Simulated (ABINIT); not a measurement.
Planning a run of ABINIT 10.8.3 on MoS2 (P6_3/mmc). The input:

```
acell 3*1.0 Angstrom
rprim 
  3.105620000004 -0.000000000001 0.000000000000
  -1.552810000001 2.689545814505 0.000000000000
  0.000000000000 0.000000000000 12.077520000000
ntypat 2
znucl 42 16
natom 6
typat 1 1 2 2 2 2
xred 
  0.333333333333 0.666666666667 0.250000000000
  0.666666666667 0.333333333333 0.750000000000
  0.333333333333 0.666666666667 0.619161377403
  0.666666666667 0.333333333333 0.119161377403
  0.333333333333 0.666666666667 0.880838622597
  0.666666666667 0.333333333333 0.380838622597
pp_dirpath "pseudos"
pseudos "Mo.upf, S.upf"
ecut 36
ngkpt 6 6 1
nshiftk 1
shiftk 0 0 0
kptopt 1
chksymbreak 0
iscf -2
irdden 1
istwfk *1
nband 146
nbdbuf 12
tolwfr 1e-09
nstep 60
prtvol 0
indata_prefix "in"
outdata_prefix "out"
tmpdata_prefix "tmp"
```

The database entry behind the starting cell differs from later determinations by our own check (about 0.3 % long), so it need not match the best structure at ambient conditions.

```sh
OMP_NUM_THREADS=1 mpirun -n 4 abinit run.abi > log
```

Question: Estimate wall time and host memory on 4 MPI ranks of Arm Neoverse V2, shared host.

It took 56 s; on shared hardware allow 28 s to 1.9 min. Peak host memory was 0.45 GiB.

[Paths, hosts, dates, memory and timing lines, banners, echoed tables and standing remarks are left out of the program output.]

[Logs are printed without paths, hosts, clocks, repeated set-up lines and the standing remarks that a program may print on its own settings, such as how far it seeks lower states.]

[Runs of the session that timed out or met a known fault of the program may be left out.]

[Hosts, paths, dates, database ids (printed as entryN), source tags and the programs' standing remarks are cut or masked in the printed files.]

[G0W0 gaps are taken among the corrected bands and points alone; a level outside them can change the order at an edge.]

[Where the unnamed code stands beside ABINIT at settings called matched, ABINIT's density can come from a denser mesh and the files from another edition; pairs whose starting gaps differed by over 0.03 eV were left out, so agreement reads better than it is.]
